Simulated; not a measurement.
# The substitutional impurity P_H in MgH2 (Pbcn) at charge −1, part 2 of 2

Wanted: the geometry of P_H at charge −1 in MgH2 (Pbcn), and the states that it brings. We take a cell of 96 host atoms with 1 H taken out and 1 P put in.

Plane-wave PAW DFT, PBEsol; relaxation and single points of a defect supercell at fixed charge in a uniform background.

So far: Set-up; Relaxing the atoms, PBEsol.

### Step 3. Single point on the relaxed structure

Level of this step: plane-wave PAW DFT, PBEsol; single point of a charged defect supercell on the structure relaxed with PBEsol.

The relaxed structure is kept and the sampling changed to a 2×2×2 shifted mesh. This run also reports how far each state near the gap is spread, and the spin density at the nuclei.

The sampling is now a 2×2×2 shifted mesh.

File qm1_M1.point/input.yaml:

```yaml
crystal:
  checkpoint: "../qm1_M1.relax.run"
  host: checkpoint
total_charge: -1
basis:
  ecutwfc: 420
  xc_grid: 2
hamiltonian:
  xc: pbesol
kpoints:
  mp_grid: { grid: [2, 2, 2], shift: [0.5, 0.5, 0.5] }
magnetization:
  spin_polarized: true
  initial_magnetization: 1
  spin_locking: { lock_magnetization: hard }
scf:
  occupations: { method: fermi_dirac, width: 0.01 }
  max_iter: 60
output:
  forces: true
  eigenvalues: true
  charged_corrections:
    epsilon: [4.23, 4.33, 4.34]
    static_epsilon: [11.82, 11.4, 11.83]
    defect_position: [0.635002, 0.446964, 0.53945]
  eigenstates: { localisation: true }
  populations: true
  efg: {}
  band_densities: [{ bands: [v1, v1] }, { bands: [c1, c1] }]
  write_density: true
  write_potential: true
  volumetric_format: npy
checkpoint:
  read: "../qm1_M1.relax.run"
  write: "../qm1_M1.point.run"
  compress: false
  write_wavefunctions: false
  write_every: 100000
```

Run with:

```console
$ dft run input.yaml --threads 4 --pin off --max-ram 7536MiB --backend cpu --events-out ev --progress --plain --runs-dir out
```

Numbers of over 12 decimals in the logs are rounded to 6 here.

Output:

```text
[...]
crystal.checkpoint: the structure is that of <dir>, a `relax` run, at its step 11: its result, under pbesol at a charge of -1 e; 96 atoms read, 0 with a starting moment; crystal.structure_sha256 for this input is
[...]
Crystal: 96 atoms, lattice volume = 945.341 Å³
Basis set: ecut = 420 eV, 18469 PW (Γ), exchange–correlation on 120×150×144 points (8 copies of the dense FFT grid, shifted against one another)
Bands: 291, of which v1, the nominal top of the filled ones, is band 195 counted from 1 (194 counted from 0)
Symmetry: 1 space group operations
[...]
k-points: 4 of 8 (time reversal used)
[...]
Stability of the state it starts from, as read at its close in the collinear treatment: not read negative (Ritz values of 1 − χ₀K, real part plus size of imaginary part, from 1.0 to 1.3, by its mixing steps under no symmetry); [...]
Starting moments: Σ|m| = 1 μB on 96 of 96 sites; this step starts from the density that it was given
[...]
iter 1 solved again at ethr=1.15e-7 eV; its pass at ethr=3.10e-3 eV (dr2=4.48e-4 eV) is discarded
[...]
SCF iter   5: F=-62921.940410 eV  HF=-62921.940410 eV  |F-HF|=4.42e-9  |Δ(HF+E_count)|=   1.59e-8  Δρ=4.08e-7 (↑3.79e-7 ↓4.08e-7)  dr2=1.07e-8  dr2_m=1.56e-10  M=1.000 μB ∫|m|=1.056 μB  ethr=2.57e-11  ⟨swp⟩=18.0  Hψ=17083  notcnv=0
SCF 1 converged in 5 iterations: F = -62921.940410 eV  dr2 = 1.07e-8
[...]
SCF converged after 5 iterations
Magnetization: 1.0000 μB (195.0000 up, 194.0000 down)
Absolute magnetization: 1.0559 μB (∫|ρ↑−ρ↓|, with the PAW one-centre terms)
[...]
Per-site moments (μB) at R_I (Å): [(0.00178707, 0.793672), (6.541901545588769e-5, 0.769052), (3.573739432222925e-5, 0.782157), [... 93 left out ...]
Free energy (F): -62921.940410 eV
[...]
Internal energy: -62921.940410 eV  (E = F + TS)
E sigma→0 (E₀):  -62921.940410 eV
Fermi energy:    4.892886 (↑ 5.421016, ↓ 4.446618) eV
[...]
--- Forces (eV/Å), atoms counted from 1 ---
  atom   1  Mg    -0.00859637     0.00602788    -0.00584984
  atom   2  Mg    -0.00508323    -0.00274404     0.00553421
  [... 46 atoms left out ...]
  atom  49  Mg     0.00971845    -0.00054008     0.00562840
  [... 5 atoms left out ...]
  atom  55  H      0.00365345     0.00126617     0.00233710
  [... 6 atoms left out ...]
  atom  62  Mg     0.00955923     0.00320154     0.01117297
  [... 2 atoms left out ...]
  atom  65  H     -0.00383619    -0.00301726     0.00857577
  atom  66  H      0.00422878     0.00774585    -0.00008047
  [... 1 atom left out ...]
  atom  68  P     -0.01235966     0.01422741     0.02287595
  [... 1 atom left out ...]
  atom  70  H     -0.00376775    -0.00010271    -0.00333952
  [... 10 atoms left out ...]
  atom  81  H      0.00336827     0.00986334     0.01044377
  [... 5 atoms left out ...]
  atom  87  Mg     0.00516377    -0.00969103     0.00393778
  [... 8 atoms left out ...]
  atom  96  H     -0.00504067    -0.00219441    -0.00232275
  max |Σ_I F_I| component: 1.09e-5 eV/Å
--- PAW observables at the nuclei: V_zz in 10²¹ V/m², potentials from the cell's mean, atoms counted from 1 ---
  [... 96 lines on atoms farther from the defect left out ...]
  atom  49  Mg V_zz =    -0.608364   η = 0.4731   by run symmetry: allowed
            electrostatic potential = -1097.539712 V   contact ρ = 7763.002808 e/Å³   contact ρ_s (e/Å³): all electrons +0.298748, valence +0.296138
  [... 10 lines on atoms farther from the defect left out ...]
  atom  55  H  V_zz =    -0.453794   η = 0.6754   by run symmetry: allowed
[...]
atom  62  Mg V_zz =    -1.632013   η = 0.4847   by run symmetry: allowed
[...]
atom  65  H  V_zz =    -0.514931   η = 0.7860   by run symmetry: allowed
[...]
atom  66  H  V_zz =    -0.508490   η = 0.8979   by run symmetry: allowed
[...]
atom  68  P  V_zz =   +11.920628   η = 0.1088   by run symmetry: allowed
[...]
atom  70  H  V_zz =    -0.511187   η = 0.6020   by run symmetry: allowed
[...]
atom  81  H  V_zz =    -0.474227   η = 0.6456   by run symmetry: allowed
[...]
atom  87  Mg V_zz =    -0.901716   η = 0.9670   by run symmetry: allowed
[...]
atom  96  H  V_zz =    -0.567190   η = 0.6781   by run symmetry: allowed
[...]
F Makov-Payne    = n/a  (the rows are of the electrons' constant alone; dft place-levels tells what screens the charge)
[...]
--- Band table (eV; the first three rows and the last of 8) ---
[...]
[... further k-points left out ...]
--- Löwdin populations: 96 sites ---
  site symbol       q [e]    m [muB]
     0     Mg      8.5666     0.0012
     1     Mg      8.5774     0.0003
  [... 46 atoms left out ...]
    48     Mg      8.5831     0.0157
  [... 5 atoms left out ...]
    54      H      1.6649     0.0008
  [... 6 atoms left out ...]
    61     Mg      8.5704     0.0041
  [... 2 atoms left out ...]
    64      H      1.6601     0.0029
    65      H      1.6685     0.0008
  [... 1 atom left out ...]
    67      P      6.5485     0.4128
  [... 1 atom left out ...]
    69      H      1.6598     0.0039
  [... 10 atoms left out ...]
    80      H      1.6601     0.0101
  [... 5 atoms left out ...]
    86     Mg      8.5822     0.0123
  [... 8 atoms left out ...]
    95      H      1.6683     0.0040
  spilling = 0.008137 (of n_electrons = 389.000000)
--- Band densities, each state counted as filled ---
  window                                       electrons  max residual (eV)  cut levels
  bands: [v1, v1]                    1.000000 + 1.000000             2.9e-4           0
  bands: [c1, c1]                    1.000000 + 1.000000             3.2e-4           0
```

Elapsed: 3 min, on 4 threads of Arm Neoverse V1, shared host; peak memory 5.2 GiB; 12 min of CPU time.

In the SCF lines HF is the Harris–Foulkes energy and dr2 the Hartree energy of the density residual, in eV; the loop may stop once dr2 is under the threshold and the program's other checks hold. Hψ counts applications of the Hamiltonian.

Under PBEsol at a 2×2×2 shifted mesh the largest force component on this structure is 0.02 eV/Å.

States next to the filling edge at the first k-point, on the run's own zero (eigenstates.tsv). The participation number counts the atoms that a state is spread over, of 96; bands count from 0.

| spin | band | energy (eV) | occupation | participation | largest share on | share |
| --- | --- | --- | --- | --- | --- | --- |
| down | 188 | 2.123 | 1.00 | 43.1 | H83 | 0.07 |
| down | 189 | 2.164 | 1.00 | 49.9 | H10 | 0.05 |
| down | 190 | 2.236 | 1.00 | 52.2 | H6 | 0.04 |
| down | 191 | 2.350 | 1.00 | 34.1 | H94 | 0.07 |
| down | 192 | 3.328 | 1.00 | 7.0 | P68 | 0.35 |
| down | 193 | 3.657 | 1.00 | 5.1 | P68 | 0.43 |
| down | 194 | 5.226 | 0.00 | 7.5 | P68 | 0.27 |
| down | 195 | 6.346 | 0.00 | 74.1 | H21 | 0.02 |
| down | 196 | 6.471 | 0.00 | 82.5 | Mg1 | 0.02 |
| down | 197 | 6.619 | 0.00 | 87.7 | H20 | 0.02 |
| down | 198 | 6.804 | 0.00 | 87.1 | H23 | 0.02 |
| up | 189 | 2.159 | 1.00 | 49.1 | H10 | 0.05 |
| up | 190 | 2.219 | 1.00 | 51.2 | H54 | 0.05 |
| up | 191 | 2.339 | 1.00 | 34.9 | H94 | 0.07 |
| up | 192 | 3.222 | 1.00 | 7.4 | P68 | 0.34 |
| up | 193 | 3.541 | 1.00 | 5.3 | P68 | 0.42 |
| up | 194 | 4.580 | 1.00 | 6.4 | P68 | 0.30 |
| up | 195 | 6.337 | 0.00 | 75.0 | H21 | 0.02 |
| up | 196 | 6.452 | 0.00 | 82.9 | Mg1 | 0.02 |
| up | 197 | 6.604 | 0.00 | 88.0 | H20 | 0.02 |
| up | 198 | 6.784 | 0.00 | 87.4 | H59 | 0.02 |
| up | 199 | 6.851 | 0.00 | 83.9 | Mg49 | 0.03 |

Under PBEsol at the first k-point of a 2×2×2 shifted mesh, the highest filled state is spin up, spread over 6 of 96 atoms, and the lowest empty one, 0.65 eV above it, is spin down, spread over 7 of 96 atoms.

Löwdin populations of the atoms near the centre, and their excess over far atoms of the same element, which can also hold differences between inequivalent host sites (the log counts sites from 0):

| atom | distance from the centre (Å) | electrons | excess |
| --- | --- | --- | --- |
| P68 | 1.20 | 6.548 | - |
| Mg49 | 1.97 | 8.583 | 0.008 |
| Mg87 | 2.08 | 8.582 | 0.007 |
| Mg62 | 2.31 | 8.570 | -0.004 |
| H81 | 2.47 | 1.660 | -0.011 |
| H65 | 2.52 | 1.660 | -0.011 |
| H70 | 2.68 | 1.660 | -0.011 |
| H55 | 2.76 | 1.665 | -0.006 |

The largest moments in the atoms' spheres: H33 0.19, P68 0.12, H36 0.02, H46 0.01, H81 0.01, Mg49 0.00 μB.

Isotropic hyperfine couplings from the contact spin densities (Fermi contact term with core polarisation, no dipolar part), the largest:

| atom | isotope | distance from the centre (Å) | contact spin density (e/Å³) | A (MHz) |
| --- | --- | --- | --- | --- |
| P68 | 31P | 1.20 | 2.47 | 663.6 |
| H33 | 1H | 3.15 | 0.622 | 411.7 |
| H36 | 1H | 5.18 | 0.0552 | 36.6 |
| H46 | 1H | 5.10 | 0.0235 | 15.6 |
| H81 | 1H | 2.47 | 0.0217 | 14.4 |
| Mg49 | 25Mg | 1.97 | 0.299 | -12.1 |
| Mg87 | 25Mg | 2.08 | 0.269 | -10.9 |
| H70 | 1H | 2.68 | 0.0124 | 8.2 |
| Mg28 | 25Mg | 4.37 | 0.182 | -7.4 |
| H65 | 1H | 2.52 | 0.00907 | 6.0 |

Spin density in the ac plane at fractional y = 0.447, through the centre, with atoms of H and Mg within 0.45 Å of it.

Ten even steps from '0' (-0.003 e/Å³) to '9' (0.087 e/Å³), each cell a mean:
```
0000000000000000000000000
0000000000000000000000000
0000000000000000000000000
0000000000000000000000000
0000000000000000000000000
0000000000000000000000000
0000000000000000000000000
0000000000000011110000000
0000000000000123321000000
0000000000000256542100000
0000000001220289753100000
0000000001352168753100000
0000000000364013432100000
0000000000244100111000000
0000000000011100000000000
0000000000000000000000000
0000000000000000000000000
0000000000000000000000000
0000000000000000000000000
0000000000000000000000000
0000000000000000000000000
0000000000000000000000000
0000000000000000000000000
0000000000000000000000000
```
Columns run along a (9.0 Å), rows up along c (9.8 Å). Atoms in or near the plane, at fractional coordinates: H at (0.36, 0.21), H at (0.13, 0.05), Mg at (0.24, 0.89), H at (0.35, 0.74), H at (0.15, 0.54), Mg at (0.74, 0.36), H at (0.87, 0.21), H at (0.64, 0.03), Mg at (0.75, 0.87), H at (0.86, 0.70).

Electrostatic potential energy in the ac plane at fractional y = 0.447, through the centre, with atoms of H and Mg within 0.45 Å of it. With pseudopotentials it is smooth inside the atoms' cores, unlike the true potential.

Values in eV, 13 rows by 16 columns, each cell a mean:
```
  8   6   0 -13 -14   0   6   8   8   6   2  -4  -5   2   6   8
  8   5  -3 -30 -31  -3   6   8   8   6  -2 -30 -35  -7   5   7
  8   7   4  -1  -2  -1   5   8   8   7   2 -10 -13  -1   6   8
  6   7   7   6   5 -14  -1   7   7   8   7   5   4 -16  -7   6
  3   5   6   6   5   5   6   6   5   7   7   7   7   0   2   3
  4   2 -18   1   5   6   5  -5 -17  -5   6   7   7   7   6   4
  7   5  -5   1   2   4   3 -16 -34 -14   3   3   3   5   7   7
  8   7   3 -10 -25  -8   3   3   0   2  -2 -23 -23  -2   6   8
  8   7   3  -8 -22  -6   4   8   8   6  -4 -32 -32  -5   5   8
  7   7   6   4   3  -3  -1   7   7   7   4   0   0  -2  -1   7
  5   6   7   6   6  -9  -9   5   5   6   7   6   6 -10 -11   5
  4   2  -1   6   6   6   6   4   3   4   4   6   6   6   6   4
  6  -4 -18   3   4   6   7   6   6  -1 -26   3   6   6   7   6
```
Columns run along a (9.0 Å; values clipped at the 3rd and 97th percentile), rows up along c (9.8 Å). Atoms in or near the plane, at fractional coordinates: H at (0.36, 0.21), H at (0.13, 0.05), Mg at (0.24, 0.89), H at (0.35, 0.74), H at (0.15, 0.54), Mg at (0.74, 0.36), H at (0.87, 0.21), H at (0.64, 0.03), Mg at (0.75, 0.87), H at (0.86, 0.70).

Valence density in the ac plane at fractional y = 0.447, through the centre, with atoms of H and Mg within 0.45 Å of it. It is the smooth field of the valence electrons, not physical close to the nuclei.

Ten steps, logarithmic in the rise over the least value, from '0' (0 e/Å³) to '9' (12 e/Å³), each cell a mean:
```
0012222110000012221111000
0001267410000001124411000
0000389610000000158841000
0000156411000000158841000
0000111222100000124421100
0000011344210000001123210
0000001344210000001235421
0000001222111000000134421
0011110111112211000122210
0123321001223322100001100
0134431011234432110000000
0124421111234333210000000
0012211111234433211100000
0000124421223332235411000
0000147731111221279941000
0000135521000011279941000
0001111211100000135521100
0000101233210000011123310
0000001245320000001135421
0000001234310000000134421
0111110122110001110112211
0133311001000012221001100
0245421000000124431000000
0134321000000124432100000
```
Columns run along a (9.0 Å), rows up along c (9.8 Å). Atoms in or near the plane, at fractional coordinates: H at (0.36, 0.21), H at (0.13, 0.05), Mg at (0.24, 0.89), H at (0.35, 0.74), H at (0.15, 0.54), Mg at (0.74, 0.36), H at (0.87, 0.21), H at (0.64, 0.03), Mg at (0.75, 0.87), H at (0.86, 0.70).

From the caveats of place-levels on the PBEsol run of this state at a 2×2×2 shifted mesh, each cut to its opening words:

- charge −1 (1 μB): it parts from the run at its places by a charge that spreads by about 1.9 Å along one vector (1.6 Å or more is wide), by the spins about the atoms, where the [...]
- charge −1 (1 μB): flagged: stability check not made

### Step 4. Summary of results

| Item | Value |
| --- | --- |
| charge | −1 |
| total moment | 1.00 μB, locked in the input |
| energy gained in the first finished relaxation of this state as set up | 5.63 eV, from the randomly displaced start |
| largest displacement from the ideal sites | 1.20 Å |
| neighbours of P68 | H 1.96, Mg 2.39, Mg 2.45, Mg 2.54, Mg 2.56, Mg 2.69 Å |
| move of P68 off its site | 1.20 Å |
| highest filled state at the first k-point | spin up, spread over 6 of 96 atoms |
| lowest empty state at the first k-point | 0.65 eV above it, spin down, spread over 7 of 96 atoms |
| largest contact hyperfine coupling | 664 MHz (31P, P68) |

At charge −1 the cell relaxes by 5.63 eV from its start (a figure that depends in part on that start) in its first finished relaxation; after the last one (PBEsol) atoms stand up to 1.20 Å from the ideal sites; at the first k-point the highest filled state is spread over 6 of 96 atoms and the lowest empty one lies 0.65 eV above it. place-levels (PBEsol) holds charge −1 at 1 μB, and puts (0/−1) at 3.82 eV (no change of the lowest state) and (−1/−2) at 2.01 eV (no change of the lowest state) above the valence top, with a gap of 3.40 eV. The energy fell by 5.626 eV from the randomly displaced start; against the sites as typed, P68 ends farthest off, by 1.20 Å, once the mean shift is taken out. P68 ends 1.20 Å from where it was put, so the defect's name tells the start alone. Against a neutral run at the same places, place-levels reads the difference in charge as wide (1.88 Å where it is widest against the cell, wide from 1.55 Å); the carrier so read can be that of either run. Keep in mind: the images are only 9.0 Å apart; PBEsol makes the gap too small and tends to spread out bound carriers.

[Logs are printed without paths, hosts, clocks, repeated set-up lines and the standing remarks that a program may print on its own settings, such as how far it seeks lower states.]

[Hosts, paths, dates, database ids (printed as entryN), source tags and the programs' standing remarks are cut or masked in the printed files.]

[A defect's name tells the site on which it was built; relaxed atoms can leave that site.]

[For some hosts the program warned that the k-mesh of the response run may be too coarse for force constants and the static dielectric constant; such warnings are not shown here.]
